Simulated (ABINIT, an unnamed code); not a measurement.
# TaAlO4 (Cmmm): bands and cutoff in G0W0 with ABINIT

Wanted: a converged G0W0 gap of TaAlO4 (Cmmm), or an estimate of the limit.

Program: ABINIT 10.8.3. Level of theory: LDA and many-body steps on it, plane waves. Results are calculated unless marked as measured.

### 1. The structure

The structure is orthorhombic, space group Cmmm (No. 65). The conventional cell has a = 6.449 Å, b = 6.560 Å, c = 3.014 Å, α = 90.00°, β = 90.00°, γ = 90.00°. Ta has 6 O at 1.99 to 2.00 Å nearest. Nearest to Al lie 6 O at 1.95 to 1.96 Å. O has 2 Al at 1.95 Å and 1 Ta at 1.99 Å nearest. Nearest to O lie 1 Al at 1.96 Å and 2 Ta at 2.00 Å. Farther neighbours and most contacts between anions are not listed.

The cell and positions are those that the Materials Project relaxed with its own functionals (PBE, PBE+U or r2SCAN), kept fixed. Spin-orbit coupling is left out unless a step names it.

### 2. Empty states on the mesh, 2×2×4 mesh, 131 bands

This step: ABINIT 10.8.3; DFT, LDA, plane waves, norm-conserving pseudopotentials.

The sums over transitions need many empty states on a uniform mesh; this step solves for them.

run.abi reads:

```
acell 3*1.0 Angstrom
rprim 
  3.224356000000 -3.279989000000 0.000000000000
  3.224356000000 3.279989000000 0.000000000000
  0.000000000000 0.000000000000 3.013948000000
ntypat 3
znucl 73 13 8
natom 6
typat 1 2 3 3 3 3
xred 
  0.000000000000 0.000000000000 0.000000000000
  0.500000000000 0.500000000000 0.500000000000
  0.691802000000 0.691802000000 0.000000000000
  0.798437000000 0.201563000000 0.500000000000
  0.201563000000 0.798437000000 0.500000000000
  0.308198000000 0.308198000000 0.000000000000
pp_dirpath "pseudos"
pseudos "Ta.upf, Al.upf, O.upf"
ecut 36
ngkpt 2 2 4
nshiftk 1
shiftk 0 0 0
kptopt 1
chksymbreak 0
irdden 1
istwfk *1
nband 131
prtvol 0
optdriver 6
gwr_task "HDIAGO"
paral_kgb 0
occopt 1
indata_prefix "in"
outdata_prefix "out"
tmpdata_prefix "tmp"
```

On the command line:

```console
$ OMP_NUM_THREADS=1 mpirun -n 4 abinit run.abi > log
```

The program printed:

```text
.Version 10.8.3 of ABINIT. v10.8.2 released Aug 2026.

 Symmetries : space group Cm m m (# 65); Bravais oC (1-face-center ortho.)
[... echo of the input left out ...]
== DATASET  1 ==================================================================
-   mpi_nproc: 4, omp_nthreads: 1 (-1 if OMP is not activated)

--- !DatasetInfo
iteration_state: {dtset: 1, }
dimensions: {natom: 6, nkpt: 9, mband: 131, nsppol: 1, nspinor: 1, nspden: 1, mpw: 4468, }
cutoff_energies: {ecut:  36.0, pawecutdg:  -1.0, }
[...]
Direct band gap semiconductor
 Fundamental gap:     1.715 (eV)
   VBM:     5.606 (eV) at k: [ 0.0000E+00,  0.0000E+00,  0.0000E+00]
   CBM:     7.321 (eV) at k: [ 0.0000E+00,  0.0000E+00,  0.0000E+00]
 Direct gap:         1.715 (eV) at k: [ 0.0000E+00,  0.0000E+00,  0.0000E+00]

== END DATASET(S) ==============================================================
================================================================================

 -outvars: echo values of variables after computation  --------
           etotal      0.0000000000E+00
            nband         131
             nkpt           9
          spgroup          65
 [... the other variables as echoed above ...]

 Calculation completed.
```

It took 2.2 min on 4 MPI ranks of Intel Xeon Platinum 8488C (Sapphire Rapids), shared host; peak memory 4.5 GiB; 8.9 min of CPU time.

This step gave:

| Property | Result |
| --- | --- |
| gap | 1.715 eV |
| k of the valence top | 0, 0, 0 |
| k of the conduction bottom | 0, 0, 0 |
| least direct gap | 1.715 eV |
| k points computed | 9 |
| lowest point of the top converged band, above the valence top | 69.2128 eV |

On this mesh the gap is 1.715 eV.

The density comes from a self-consistent run that is not shown.

### 3. Screening, 2×2×4 mesh, 32 bands, screening to 62.6 eV

The RPA dielectric matrix is built and inverted for each q.

This step: RPA screening on LDA, plane waves, norm-conserving pseudopotentials.

Edit run.abi of step 2 so:

```diff
@@ -24,10 +24,11 @@
 chksymbreak 0
-irdden 1
 istwfk *1
-nband 131
-prtvol 0
-optdriver 6
-gwr_task "HDIAGO"
-paral_kgb 0
 occopt 1
+irdwfk 1
+optdriver 3
+nband 32
+ecuteps 2.3
+inclvkb 2
+awtr 1
+symchi 1
 indata_prefix "in"
```

The program printed:

```text
.Version 10.8.3 of ABINIT. v10.8.2 released Aug 2026.

 Symmetries : space group Cm m m (# 65); Bravais oC (1-face-center ortho.)
[... echo of the input left out ...]
== DATASET  1 ==================================================================
-   mpi_nproc: 4, omp_nthreads: 1 (-1 if OMP is not activated)

--- !DatasetInfo
iteration_state: {dtset: 1, }
dimensions: {natom: 6, nkpt: 9, mband: 32, nsppol: 1, nspinor: 1, nspden: 1, mpw: 4468, }
cutoff_energies: {ecut:  36.0, pawecutdg:  -1.0, }
electrons: {nelect:   4.00000000E+01, charge:   0.00000000E+00, occopt:   1.00000000E+00, tsmear:   1.00000000E-02, }

 SCREENING: Calculation of the susceptibility and dielectric matrices

 Based on a program developped by R.W. Godby, V. Olevano, G. Onida, and L. Reining.
 Incorporated in ABINIT by V. Olevano, G.-M. Rignanese, and M. Torrent.
.Using double precision arithmetic ; gwpc =  8

[... cell and pseudopotentials left out ...]
--------------------------------------------------------------------------------

 ==== K-mesh for the wavefunctions ====
 Number of points in the irreducible wedge :     9
[... list of points left out ...]
 Together with  8 symmetry operations and time-reversal symmetry
 yields    16 points in the full Brillouin Zone.

 ==== Q-mesh for the screening function ====
 Number of points in the irreducible wedge :     9
[... list of points left out ...]
 Together with  8 symmetry operations and time-reversal symmetry
 yields    16 points in the full Brillouin Zone.

 setmesh: FFT mesh size selected  =    30x   30x   20
          total number of points  =        18000

 vcoul_init : cutoff-mode = AUXILIARY_FUNCTION
 q-points for optical limit:   1
     1)      0.000010    0.000020    0.000030

- screening: taking advantage of time-reversal symmetry
- Maximum band index for partially occupied states nbvw = 20
- Remaining bands to be divided among processors   nbcw = 12
- Number of bands treated by each node ~3

 Number of electrons calculated from density =   40.0000; Expected =   40.0000
 average of density, n =  0.092978
 r_s =    1.3693
 omega_plasma =   29.4135 [eV]

 calculating chi0 at frequencies [eV] :
  1    0.000000E+00    0.000000E+00
  2    0.000000E+00    2.941350E+01

--------------------------------------------------------------------------------
  q-point number  1        q = ( 0.000000, 0.000000, 0.000000) [r.l.u.]
--------------------------------------------------------------------------------
[... chi0 elements left out ...]
 For q-point:  0.000010 0.000020 0.000030
  dielectric constant =   5.2529
  dielectric constant without local fields =   5.4848

  Average fulfillment of the sum rule on Im[epsilon] for q-point    1 :     19.60  [%]
[... wings left out ...]
  q-point number  2        q = ( 0.500000, 0.000000, 0.000000) [r.l.u.]
--------------------------------------------------------------------------------
[... chi0 elements left out ...]
  Average fulfillment of the sum rule on Im[epsilon] for q-point    2 :     30.97  [%]

 [... 7 further q-points ...]
```

Elapsed: 5.8 s, on 4 MPI ranks; peak memory 0.73 GiB; 23 s of CPU time.

This step gave:

* ε∞ with local fields, on this mesh, along the program's q direction: 5.253
* the same without local fields: 5.485
* plasma frequency: 29.41 eV
* plane waves in the screening matrix: 67

Local fields lower ε∞ by 4 %. On a Γ-centred mesh this coarse the value itself is usually too large, while a short band sum pulls it down.

### 4. 32 bands, 62.6 eV

The self-energy is evaluated for the states that the input lists, and the levels follow from it, in one-shot runs by the linearised quasiparticle equation.

This step: G0W0 on LDA, plane waves, norm-conserving pseudopotentials.

Edit run.abi of step 3 so:

```diff
@@ -27,8 +27,15 @@
 irdwfk 1
-optdriver 3
+optdriver 4
 nband 32
+gwcalctyp 0
+ecutsigx 36
+symsigma 1
+nkptgw 1
+kptgw 
+  0.0000000000 0.0000000000 0.0000000000
+bdgw 
+  19 22
 ecuteps 2.3
-inclvkb 2
-awtr 1
-symchi 1
+irdscr 1
+ppmodel 1
 indata_prefix "in"
```

The program printed:

```text
.Version 10.8.3 of ABINIT. v10.8.2 released Aug 2026.

 Symmetries : space group Cm m m (# 65); Bravais oC (1-face-center ortho.)
[... echo of the input left out ...]
== DATASET  1 ==================================================================
-   mpi_nproc: 4, omp_nthreads: 1 (-1 if OMP is not activated)

--- !DatasetInfo
iteration_state: {dtset: 1, }
dimensions: {natom: 6, nkpt: 9, mband: 32, nsppol: 1, nspinor: 1, nspden: 1, mpw: 4468, }
cutoff_energies: {ecut:  36.0, pawecutdg:  -1.0, }
electrons: {nelect:   4.00000000E+01, charge:   0.00000000E+00, occopt:   1.00000000E+00, tsmear:   1.00000000E-02, }

 SIGMA: Calculation of the GW corrections

 Based on a program developped by R.W. Godby, V. Olevano, G. Onida, and L. Reining.
 Incorporated in ABINIT by V. Olevano, G.-M. Rignanese, and M. Torrent.
.Using double precision arithmetic ; gwpc =  8

[... cell and pseudopotentials left out ...]
--------------------------------------------------------------------------------

 ==== K-mesh for the wavefunctions ====
 Number of points in the irreducible wedge :     9
[... list of points left out ...]
 Together with  8 symmetry operations and time-reversal symmetry
 yields    16 points in the full Brillouin Zone.

 ==== Q-mesh for screening function ====
 Number of points in the irreducible wedge :     9
[... list of points left out ...]
 Together with  8 symmetry operations and time-reversal symmetry
 yields    16 points in the full Brillouin Zone.

 vcoul_init : cutoff-mode = AUXILIARY_FUNCTION
 q-points for optical limit:   1
     1)      0.000010    0.000020    0.000030
 setmesh: FFT mesh size selected  =    48x   48x   32
          total number of points  =        73728

 Number of electrons calculated from density =   40.0000; Expected =   40.0000
 average of density, n =  0.092978
 r_s =    1.3693
 omega_plasma =   29.4135 [eV]

 === KS Band Gaps ===
  >>>> For spin  1
   Minimum direct gap =   1.7152 [eV], located at k-point      :   0.0000  0.0000  0.0000
   Fundamental gap    =   1.7152 [eV], Top of valence bands at :   0.0000  0.0000  0.0000
                                       Bottom of conduction at :   0.0000  0.0000  0.0000
 SIGMA fundamental parameters:
 PLASMON POLE MODEL  1
 number of plane-waves for SigmaX                 4431
 number of plane-waves for SigmaC and W             67
 number of plane-waves for wavefunctions          4431
 number of bands                                    32
 number of independent spin polarizations            1
 number of spinorial components                      1
 number of k-points in IBZ                           9
 number of q-points in IBZ                           9
 number of symmetry operations                       8
 number of k-points in BZ                           16
 number of q-points in BZ                           16
 number of frequencies for dSigma/dE                 9
 frequency step for dSigma/dE [eV]                0.25
 number of omega for Sigma on real axis              0
 max omega for Sigma on real axis  [eV]           0.00
 zcut for avoiding poles [eV]                     0.10

 EPSILON^-1 parameters (SCR file):
 dimension of the eps^-1 matrix on file             67
 dimension of the eps^-1 matrix used                67
 number of plane-waves for wavefunctions          4431
 number of bands                                    32
 number of q-points in IBZ                           9
 number of frequencies                               2
 number of real frequencies                          1
 number of imag frequencies                          1

 matrix elements of self-energy operator (all in [eV])

 Perturbative Calculation

--- !SelfEnergy_ee
iteration_state: {dtset: 1, }
kpoint     : [   0.000,    0.000,    0.000, ]
spin       : 1
KS_gap     :    1.715
QP_gap     :    4.299
Delta_QP_KS:    2.584
data: !SigmaeeData |
     Band     E0 <VxcDFT>   SigX SigC(E0)      Z dSigC/dE  Sig(E)    E-E0       E
       19   5.090 -20.555 -25.782   5.091   0.783  -0.277 -20.661  -0.106   4.984
       20   5.606 -20.128 -25.365   5.118   0.771  -0.296 -20.220  -0.092   5.514
       21   7.321 -15.462  -9.539  -2.897   0.824  -0.214 -12.970   2.492   9.813
       22   9.624 -17.052 -10.495  -3.117   0.814  -0.228 -14.251   2.801  12.425

== END DATASET(S) ==============================================================
================================================================================

 -outvars: echo values of variables after computation  --------
           etotal      0.0000000000E+00
            nband          32
             nkpt           9
          spgroup          65
 [... the other variables as echoed above ...]

 Calculation completed.
```

Wall time 3 s (4 MPI ranks); peak memory 0.51 GiB.

This step gave:

- G0W0 gap on the points computed: 4.299 eV
- starting gap on the mesh: 1.715 eV
- k of the valence top: 0, 0, 0
- k of the conduction bottom: 0, 0, 0
- Z at the valence top: 0.771
- Z at the conduction bottom: 0.824
- least direct G0W0 gap on the computed points: 4.299 eV

The gap on the mesh goes from 1.72 eV to 4.30 eV, a correction of +2.58 eV.

### 5. Screening, 2×2×4 mesh, 62 bands, screening to 114.3 eV

This step: RPA screening on LDA, plane waves, norm-conserving pseudopotentials.

Edit run.abi of step 4 so:

```diff
@@ -27,15 +27,8 @@
 irdwfk 1
-optdriver 4
-nband 32
-gwcalctyp 0
-ecutsigx 36
-symsigma 1
-nkptgw 1
-kptgw 
-  0.0000000000 0.0000000000 0.0000000000
-bdgw 
-  19 22
-ecuteps 2.3
-irdscr 1
-ppmodel 1
+optdriver 3
+nband 62
+ecuteps 4.2
+inclvkb 2
+awtr 1
+symchi 1
 indata_prefix "in"
```

The program printed:

```text
.Version 10.8.3 of ABINIT. v10.8.2 released Aug 2026.

 Symmetries : space group Cm m m (# 65); Bravais oC (1-face-center ortho.)
[... echo of the input left out ...]
== DATASET  1 ==================================================================
-   mpi_nproc: 4, omp_nthreads: 1 (-1 if OMP is not activated)

--- !DatasetInfo
iteration_state: {dtset: 1, }
dimensions: {natom: 6, nkpt: 9, mband: 62, nsppol: 1, nspinor: 1, nspden: 1, mpw: 4468, }
cutoff_energies: {ecut:  36.0, pawecutdg:  -1.0, }
electrons: {nelect:   4.00000000E+01, charge:   0.00000000E+00, occopt:   1.00000000E+00, tsmear:   1.00000000E-02, }

 SCREENING: Calculation of the susceptibility and dielectric matrices

 Based on a program developped by R.W. Godby, V. Olevano, G. Onida, and L. Reining.
 Incorporated in ABINIT by V. Olevano, G.-M. Rignanese, and M. Torrent.
.Using double precision arithmetic ; gwpc =  8

[... cell and pseudopotentials left out ...]
--------------------------------------------------------------------------------

 ==== K-mesh for the wavefunctions ====
 Number of points in the irreducible wedge :     9
[... list of points left out ...]
 Together with  8 symmetry operations and time-reversal symmetry
 yields    16 points in the full Brillouin Zone.

 ==== Q-mesh for the screening function ====
 Number of points in the irreducible wedge :     9
[... list of points left out ...]
 Together with  8 symmetry operations and time-reversal symmetry
 yields    16 points in the full Brillouin Zone.

 setmesh: FFT mesh size selected  =    32x   32x   24
          total number of points  =        24576

 vcoul_init : cutoff-mode = AUXILIARY_FUNCTION
 q-points for optical limit:   1
     1)      0.000010    0.000020    0.000030

- screening: taking advantage of time-reversal symmetry
- Maximum band index for partially occupied states nbvw = 20
- Remaining bands to be divided among processors   nbcw = 42
- Number of bands treated by each node ~10

 Number of electrons calculated from density =   40.0000; Expected =   40.0000
 average of density, n =  0.092978
 r_s =    1.3693
 omega_plasma =   29.4135 [eV]

 calculating chi0 at frequencies [eV] :
  1    0.000000E+00    0.000000E+00
  2    0.000000E+00    2.941350E+01

--------------------------------------------------------------------------------
  q-point number  1        q = ( 0.000000, 0.000000, 0.000000) [r.l.u.]
--------------------------------------------------------------------------------
[... chi0 elements left out ...]
 For q-point:  0.000010 0.000020 0.000030
  dielectric constant =   5.4632
  dielectric constant without local fields =   5.8556

  Average fulfillment of the sum rule on Im[epsilon] for q-point    1 :     43.72  [%]
[... wings left out ...]
  q-point number  2        q = ( 0.500000, 0.000000, 0.000000) [r.l.u.]
--------------------------------------------------------------------------------
[... chi0 elements left out ...]
  Average fulfillment of the sum rule on Im[epsilon] for q-point    2 :     56.78  [%]

 [... 7 further q-points ...]
```

Run time: 23 s. Hardware: 4 MPI ranks; peak memory 0.97 GiB.

This step gave:

* ε∞ with local fields, on this mesh, along the program's q direction: 5.463
* the same without local fields: 5.856
* plasma frequency: 29.41 eV
* plane waves in the screening matrix: 181

(Part 1 of 2 ends here.)

[Paths, hosts, dates, memory and timing lines, banners, echoed tables and standing remarks are left out of the program output.]

[Logs are printed without paths, hosts, clocks, repeated set-up lines and the standing remarks that a program may print on its own settings, such as how far it seeks lower states.]

[Runs of the session that timed out or met a known fault of the program may be left out.]

[Hosts, paths, dates, database ids (printed as entryN), source tags and the programs' standing remarks are cut or masked in the printed files.]

[G0W0 gaps are taken among the corrected bands and points alone; a level outside them can change the order at an edge.]

[Where the unnamed code stands beside ABINIT at settings called matched, ABINIT's density can come from a denser mesh and the files from another edition; pairs whose starting gaps differed by over 0.03 eV were left out, so agreement reads better than it is.]
